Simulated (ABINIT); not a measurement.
**KBr (Pm-3m): G0W0 in ABINIT against the k mesh**

How does the gap of KBr (Pm-3m) converge in the k mesh?

Program: ABINIT 10.8.3. Level of theory: LDA and many-body steps on it, plane waves. Results are calculated unless marked as measured.

## (1) Set-up

It takes space group Pm-3m (No. 221, cubic). Conventional cell: a = 4.043 Å, b = 4.043 Å, c = 4.043 Å, α = 90.00°, β = 90.00°, γ = 90.00°. Nearest to K lie 8 Br at 3.50 Å. Br has 8 K at 3.50 Å nearest. Farther neighbours and most contacts between anions are not listed.

Structure file:

```cif
data_structure
_symmetry_space_group_name_H-M 'P 1'
_symmetry_Int_Tables_number 1
_cell_length_a 4.0435
_cell_length_b 4.0435
_cell_length_c 4.0435
_cell_angle_alpha 90.000
_cell_angle_beta 90.000
_cell_angle_gamma 90.000
_cell_volume 66.11
loop_
_atom_site_label
_atom_site_type_symbol
_atom_site_fract_x
_atom_site_fract_y
_atom_site_fract_z
_atom_site_occupancy
K1 K 0.00000 0.00000 0.00000 1
Br2 Br 0.50000 0.50000 0.50000 1
```

The cell and positions are those that the Materials Project relaxed with its own functionals (PBE, PBE+U or r2SCAN), kept fixed. This is not the form that KBr usually takes at ambient conditions.

## (2) Empty states on the mesh, 2×2×2 mesh, 123 bands

This step: ABINIT 10.8.3; DFT, LDA, plane waves, norm-conserving pseudopotentials.

The sums over transitions need many empty states on a uniform mesh; this step solves for them.

Input file run.abi:

```
acell 3*1.0 Angstrom
rprim 
  4.043499000000 0.000000000000 0.000000000000
  0.000000000000 4.043499000000 0.000000000000
  0.000000000000 0.000000000000 4.043499000000
ntypat 2
znucl 19 35
natom 2
typat 1 2
xred 
  0.000000000000 0.000000000000 0.000000000000
  0.500000000000 0.500000000000 0.500000000000
pp_dirpath "pseudos"
pseudos "K.upf, Br.upf"
ecut 32
ngkpt 2 2 2
nshiftk 1
shiftk 0 0 0
kptopt 1
chksymbreak 0
irdden 1
istwfk *1
nband 123
prtvol 0
optdriver 6
gwr_task "HDIAGO"
paral_kgb 0
occopt 1
indata_prefix "in"
outdata_prefix "out"
tmpdata_prefix "tmp"
```

Command:

```sh
$ OMP_NUM_THREADS=1 mpirun -n 4 abinit run.abi > log
```

Numbers of over 12 decimals in the logs are rounded to 6 here.

Log:

```text
.Version 10.8.3 of ABINIT. v10.8.2 released Aug 2026.

 Symmetries : space group Pm -3 m (#221); Bravais cP (primitive cubic)
[... echo of the input left out ...]
== DATASET  1 ==================================================================
-   mpi_nproc: 4, omp_nthreads: 1 (-1 if OMP is not activated)

--- !DatasetInfo
iteration_state: {dtset: 1, }
dimensions: {natom: 2, nkpt: 4, mband: 123, nsppol: 1, nspinor: 1, nspden: 1, mpw: 3900, }
cutoff_energies: {ecut:  32.0, pawecutdg:  -1.0, }
[...]
Indirect band gap semiconductor
 Fundamental gap:     3.473 (eV)
   VBM:     0.934 (eV) at k: [ 5.0000E-01,  5.0000E-01,  0.0000E+00]
   CBM:     4.407 (eV) at k: [ 0.0000E+00,  0.0000E+00,  0.0000E+00]
 Direct gap:         3.741 (eV) at k: [ 0.0000E+00,  0.0000E+00,  0.0000E+00]

== END DATASET(S) ==============================================================
================================================================================

 -outvars: echo values of variables after computation  --------
           etotal      0.0000000000E+00
            nband         123
             nkpt           4
          spgroup         221
 [... the other variables as echoed above ...]

 Calculation completed.
```

Run time: 35 s. Hardware: 4 MPI ranks of Arm Neoverse V2, shared host; peak memory 3.4 GiB; 2.3 min of CPU time.

This step gave:

- gap: 3.473 eV
- k of the valence top: 0.5, 0.5, 0
- k of the conduction bottom: 0, 0, 0
- least direct gap: 3.741 eV
- k points computed: 4
- lowest point of the top converged band, above the valence top: 72.6604 eV

On this mesh the gap is 3.473 eV.

The density comes from a self-consistent run that is not shown.

## (3) Empty states on the mesh, 1×1×1 mesh, 39 bands

run.abi: that of step 2 with these lines changed.

```diff
@@ -15,3 +15,3 @@
 ecut 32
-ngkpt 2 2 2
+ngkpt 1 1 1
 nshiftk 1
@@ -20,10 +20,10 @@
 chksymbreak 0
+iscf -2
 irdden 1
 istwfk *1
-nband 123
+nband 39
+nbdbuf 4
+tolwfr 1e-09
+nstep 60
 prtvol 0
-optdriver 6
-gwr_task "HDIAGO"
-paral_kgb 0
-occopt 1
 indata_prefix "in"
```

Log:

```text
.Version 10.8.3 of ABINIT. v10.8.2 released Aug 2026.

 Symmetries : space group Pm -3 m (#221); Bravais cP (primitive cubic)
[... echo of the input left out ...]
== DATASET  1 ==================================================================
-   mpi_nproc: 4, omp_nthreads: 1 (-1 if OMP is not activated)
-    --> not optimal distribution: autoparal keyword recommended in input file <--

--- !DatasetInfo
iteration_state: {dtset: 1, }
dimensions: {natom: 2, nkpt: 1, mband: 39, nsppol: 1, nspinor: 1, nspden: 1, mpw: 3887, }
cutoff_energies: {ecut:  32.0, pawecutdg:  -1.0, }
[...]
0.54582    0.54582    0.54582    0.62457    0.62457    0.62457    0.63596    0.63596
   0.63596    0.76634    0.80134    0.80134    0.87976    0.99411    0.99411    0.99411
   1.10569    1.10569    1.10569    1.11747    1.11747    1.19457    1.19498

== END DATASET(S) ==============================================================
================================================================================

 -outvars: echo values of variables after computation  --------
            nband          39
             nkpt           1
          spgroup         221
 [... the other variables as echoed above ...]

 Calculation completed.
```

Wall time 4.1 s (4 MPI ranks); peak memory 0.24 GiB; 16 s of CPU time.

Numbers from this step:

| Item | Value |
| --- | --- |
| gap | 3.741 eV |
| k of the valence top | 0, 0, 0 |
| k of the conduction bottom | 0, 0, 0 |
| least direct gap | 3.741 eV |
| k points computed | 1 |
| lowest point of the top converged band, above the valence top | 29.42 eV |

On this mesh the gap is 3.741 eV.

## (4) Empty states on the mesh, 4×4×4 mesh, 39 bands

run.abi: that of step 3 with these lines changed.

```diff
@@ -15,3 +15,3 @@
 ecut 32
-ngkpt 1 1 1
+ngkpt 4 4 4
 nshiftk 1
```

Log:

```text
.Version 10.8.3 of ABINIT. v10.8.2 released Aug 2026.

 Symmetries : space group Pm -3 m (#221); Bravais cP (primitive cubic)
[... echo of the input left out ...]
== DATASET  1 ==================================================================
-   mpi_nproc: 4, omp_nthreads: 1 (-1 if OMP is not activated)

--- !DatasetInfo
iteration_state: {dtset: 1, }
dimensions: {natom: 2, nkpt: 10, mband: 39, nsppol: 1, nspinor: 1, nspden: 1, mpw: 3900, }
cutoff_energies: {ecut:  32.0, pawecutdg:  -1.0, }
[...]
0.54582    0.54582    0.54582    0.62457    0.62457    0.62457    0.63596    0.63596
   0.63596    0.76634    0.80134    0.80134    0.87976    0.99411    0.99411    0.99411
   1.10569    1.10569    1.10569    1.11747    1.11747    1.19457    1.19498
 prteigrs : prtvol=0 or 1, do not print more k-points.

== END DATASET(S) ==============================================================
================================================================================

 -outvars: echo values of variables after computation  --------
            nband          39
             nkpt          10
          spgroup         221
 [... the other variables as echoed above ...]

 Calculation completed.
```

It took 8.1 s on 4 MPI ranks; peak memory 0.27 GiB.

This step gave:

```
gap                                                           : 3.473 eV
k of the valence top                                          : 0.5, 0.5, 0
k of the conduction bottom                                    : 0, 0, 0
least direct gap                                              : 3.741 eV
k points computed                                             : 10
lowest point of the top converged band, above the valence top : 25.32 eV
```

On this mesh the gap is 3.473 eV.

## (5) Screening, 1×1×1 mesh, 35 bands, screening to 106.1 eV

The RPA dielectric matrix is built and inverted for each q.

This step: RPA screening on LDA, plane waves, norm-conserving pseudopotentials.

run.abi: that of step 4 with these lines changed.

```diff
@@ -15,3 +15,3 @@
 ecut 32
-ngkpt 4 4 4
+ngkpt 1 1 1
 nshiftk 1
@@ -20,10 +20,11 @@
 chksymbreak 0
-iscf -2
-irdden 1
 istwfk *1
-nband 39
-nbdbuf 4
-tolwfr 1e-09
-nstep 60
-prtvol 0
+occopt 1
+irdwfk 1
+optdriver 3
+nband 35
+ecuteps 3.9
+inclvkb 2
+awtr 1
+symchi 1
 indata_prefix "in"
```

Log:

```text
.Version 10.8.3 of ABINIT. v10.8.2 released Aug 2026.

 Symmetries : space group Pm -3 m (#221); Bravais cP (primitive cubic)
[... echo of the input left out ...]
== DATASET  1 ==================================================================
-   mpi_nproc: 4, omp_nthreads: 1 (-1 if OMP is not activated)

--- !DatasetInfo
iteration_state: {dtset: 1, }
dimensions: {natom: 2, nkpt: 1, mband: 35, nsppol: 1, nspinor: 1, nspden: 1, mpw: 3887, }
cutoff_energies: {ecut:  32.0, pawecutdg:  -1.0, }
electrons: {nelect:   1.60000000E+01, charge:   0.00000000E+00, occopt:   1.00000000E+00, tsmear:   1.00000000E-02, }

 SCREENING: Calculation of the susceptibility and dielectric matrices

 Based on a program developped by R.W. Godby, V. Olevano, G. Onida, and L. Reining.
 Incorporated in ABINIT by V. Olevano, G.-M. Rignanese, and M. Torrent.
.Using double precision arithmetic ; gwpc =  8

[... cell and pseudopotentials left out ...]
--------------------------------------------------------------------------------

 ==== K-mesh for the wavefunctions ====
 Number of points in the irreducible wedge :     1
[... list of points left out ...]
 Together with 48 symmetry operations and time-reversal symmetry
 yields     1 points in the full Brillouin Zone.

 ==== Q-mesh for the screening function ====
 Number of points in the irreducible wedge :     1
[... list of points left out ...]
 Together with 48 symmetry operations and time-reversal symmetry
 yields     1 points in the full Brillouin Zone.

 setmesh: FFT mesh size selected  =    27x   27x   27
          total number of points  =        19683

 vcoul_init : cutoff-mode = AUXILIARY_FUNCTION
 q-points for optical limit:   1
     1)      0.000010    0.000020    0.000030

- screening: taking advantage of time-reversal symmetry
- Maximum band index for partially occupied states nbvw = 8
- Remaining bands to be divided among processors   nbcw = 27
- Number of bands treated by each node ~6

 Number of electrons calculated from density =   16.0000; Expected =   16.0000
 average of density, n =  0.035863
 r_s =    1.8811
 omega_plasma =   18.2676 [eV]

 calculating chi0 at frequencies [eV] :
  1    0.000000E+00    0.000000E+00
  2    0.000000E+00    1.826759E+01

--------------------------------------------------------------------------------
  q-point number  1        q = ( 0.000000, 0.000000, 0.000000) [r.l.u.]
--------------------------------------------------------------------------------
[... chi0 elements left out ...]
 For q-point:  0.000010 0.000020 0.000030
  dielectric constant =   9.1217
  dielectric constant without local fields =  11.0382

  Average fulfillment of the sum rule on Im[epsilon] for q-point    1 :     41.13  [%]
[... wings left out ...]
== END DATASET(S) ==============================================================
================================================================================

 -outvars: echo values of variables after computation  --------
           etotal      0.0000000000E+00
            nband          35
             nkpt           1
          spgroup         221
 [... the other variables as echoed above ...]

 Calculation completed.
```

It took 1.9 s on 4 MPI ranks; peak memory 0.09 GiB; 7.4 s of CPU time.

Numbers from this step:

```
ε∞ with local fields, on this mesh, along the program's q direction : 9.122
the same without local fields                                       : 11.04
plasma frequency                                                    : 18.27 eV
plane waves in the screening matrix                                 : 171
```

Local fields lower ε∞ by 17 %. On a Γ-centred mesh this coarse the value itself is usually too large, while a short band sum pulls it down.

## (6) 1×1×1

This step: G0W0 on LDA, plane waves, norm-conserving pseudopotentials.

run.abi: that of step 5 with these lines changed.

```diff
@@ -23,8 +23,15 @@
 irdwfk 1
-optdriver 3
+optdriver 4
 nband 35
+gwcalctyp 0
+ecutsigx 32
+symsigma 1
+nkptgw 1
+kptgw 
+  0.0000000000 0.0000000000 0.0000000000
+bdgw 
+  6 11
 ecuteps 3.9
-inclvkb 2
-awtr 1
-symchi 1
+irdscr 1
+ppmodel 1
 indata_prefix "in"
```

Log:

```text
.Version 10.8.3 of ABINIT. v10.8.2 released Aug 2026.

 Symmetries : space group Pm -3 m (#221); Bravais cP (primitive cubic)
[... echo of the input left out ...]
== DATASET  1 ==================================================================
-   mpi_nproc: 4, omp_nthreads: 1 (-1 if OMP is not activated)

--- !DatasetInfo
iteration_state: {dtset: 1, }
dimensions: {natom: 2, nkpt: 1, mband: 35, nsppol: 1, nspinor: 1, nspden: 1, mpw: 3887, }
cutoff_energies: {ecut:  32.0, pawecutdg:  -1.0, }
electrons: {nelect:   1.60000000E+01, charge:   0.00000000E+00, occopt:   1.00000000E+00, tsmear:   1.00000000E-02, }

 SIGMA: Calculation of the GW corrections

 Based on a program developped by R.W. Godby, V. Olevano, G. Onida, and L. Reining.
 Incorporated in ABINIT by V. Olevano, G.-M. Rignanese, and M. Torrent.
.Using double precision arithmetic ; gwpc =  8

[... cell and pseudopotentials left out ...]
--------------------------------------------------------------------------------

 ==== K-mesh for the wavefunctions ====
 Number of points in the irreducible wedge :     1
[... list of points left out ...]
 Together with 48 symmetry operations and time-reversal symmetry
 yields     1 points in the full Brillouin Zone.

 ==== Q-mesh for screening function ====
 Number of points in the irreducible wedge :     1
[... list of points left out ...]
 Together with 48 symmetry operations and time-reversal symmetry
 yields     1 points in the full Brillouin Zone.

 vcoul_init : cutoff-mode = AUXILIARY_FUNCTION
 q-points for optical limit:   1
     1)      0.000010    0.000020    0.000030
 setmesh: FFT mesh size selected  =    40x   40x   40
          total number of points  =        64000

 Number of electrons calculated from density =   16.0000; Expected =   16.0000
 average of density, n =  0.035863
 r_s =    1.8811
 omega_plasma =   18.2676 [eV]

 === KS Band Gaps ===
  >>>> For spin  1
   Minimum direct gap =   3.7415 [eV], located at k-point      :   0.0000  0.0000  0.0000
   Fundamental gap    =   3.7415 [eV], Top of valence bands at :   0.0000  0.0000  0.0000
                                       Bottom of conduction at :   0.0000  0.0000  0.0000
 SIGMA fundamental parameters:
 PLASMON POLE MODEL  1
 number of plane-waves for SigmaX                 3887
 number of plane-waves for SigmaC and W            171
 number of plane-waves for wavefunctions          3887
 number of bands                                    35
 number of independent spin polarizations            1
 number of spinorial components                      1
 number of k-points in IBZ                           1
 number of q-points in IBZ                           1
 number of symmetry operations                      48
 number of k-points in BZ                            1
 number of q-points in BZ                            1
 number of frequencies for dSigma/dE                 9
 frequency step for dSigma/dE [eV]                0.25
 number of omega for Sigma on real axis              0
 max omega for Sigma on real axis  [eV]           0.00
 zcut for avoiding poles [eV]                     0.10

 EPSILON^-1 parameters (SCR file):
 dimension of the eps^-1 matrix on file            171
 dimension of the eps^-1 matrix used               171
 number of plane-waves for wavefunctions          3887
 number of bands                                    35
 number of q-points in IBZ                           1
 number of frequencies                               2
 number of real frequencies                          1
 number of imag frequencies                          1

 matrix elements of self-energy operator (all in [eV])

 Perturbative Calculation

--- !SelfEnergy_ee
iteration_state: {dtset: 1, }
kpoint     : [   0.000,    0.000,    0.000, ]
spin       : 1
KS_gap     :    3.741
QP_gap     :    4.325
Delta_QP_KS:    0.584
data: !SigmaeeData |
     Band     E0 <VxcDFT>   SigX SigC(E0)      Z dSigC/dE  Sig(E)    E-E0       E
        6   0.666 -12.811 -19.558   5.501   0.737  -0.356 -13.730  -0.919  -0.253
        7   0.666 -12.811 -19.558   5.501   0.737  -0.356 -13.730  -0.919  -0.253
        8   0.666 -12.811 -19.558   5.501   0.737  -0.356 -13.730  -0.919  -0.253
        9   4.407  -7.487  -2.453  -5.474   0.763  -0.311  -7.822  -0.335   4.072
       10   6.528  -7.915  -2.595  -5.402   0.765  -0.306  -7.978  -0.063   6.465
       11   6.528  -7.915  -2.595  -5.402   0.765  -0.306  -7.978  -0.063   6.465

 New Fermi energy :        7.017384E-02 Ha ,    1.909527E+00 eV

 === QP Band Gaps ===
  >>>> For spin  1
   Minimum direct gap =   4.3253 [eV], located at k-point      :   0.0000  0.0000  0.0000
   Fundamental gap    =   4.3253 [eV], Top of valence bands at :   0.0000  0.0000  0.0000
                                       Bottom of conduction at :   0.0000  0.0000  0.0000

== END DATASET(S) ==============================================================
================================================================================

 -outvars: echo values of variables after computation  --------
           etotal      0.0000000000E+00
            nband          35
             nkpt           1
          spgroup         221
 [... the other variables as echoed above ...]

 Calculation completed.
```

The job ended after 2 s (4 MPI ranks; peak memory 0.11 GiB; 7.8 s of CPU time).

This step gave:

| Item | Value |
| --- | --- |
| G0W0 gap on the points computed | 4.325 eV |
| starting gap on the mesh | 3.741 eV |
| k of the valence top | 0, 0, 0 |
| k of the conduction bottom | 0, 0, 0 |
| Z at the valence top | 0.737 |
| Z at the conduction bottom | 0.763 |
| least direct G0W0 gap on the computed points | 4.325 eV |

[end of part 1 of 2]

[Paths, hosts, dates, memory and timing lines, banners, echoed tables and standing remarks are left out of the program output.]

[Logs are printed without paths, hosts, clocks, repeated set-up lines and the standing remarks that a program may print on its own settings, such as how far it seeks lower states.]

[Runs of the session that timed out or met a known fault of the program may be left out.]

[Hosts, paths, dates, database ids (printed as entryN), source tags and the programs' standing remarks are cut or masked in the printed files.]

[G0W0 gaps are taken among the corrected bands and points alone; a level outside them can change the order at an edge.]

[Where the unnamed code stands beside ABINIT at settings called matched, ABINIT's density can come from a denser mesh and the files from another edition; pairs whose starting gaps differed by over 0.03 eV were left out, so agreement reads better than it is.]
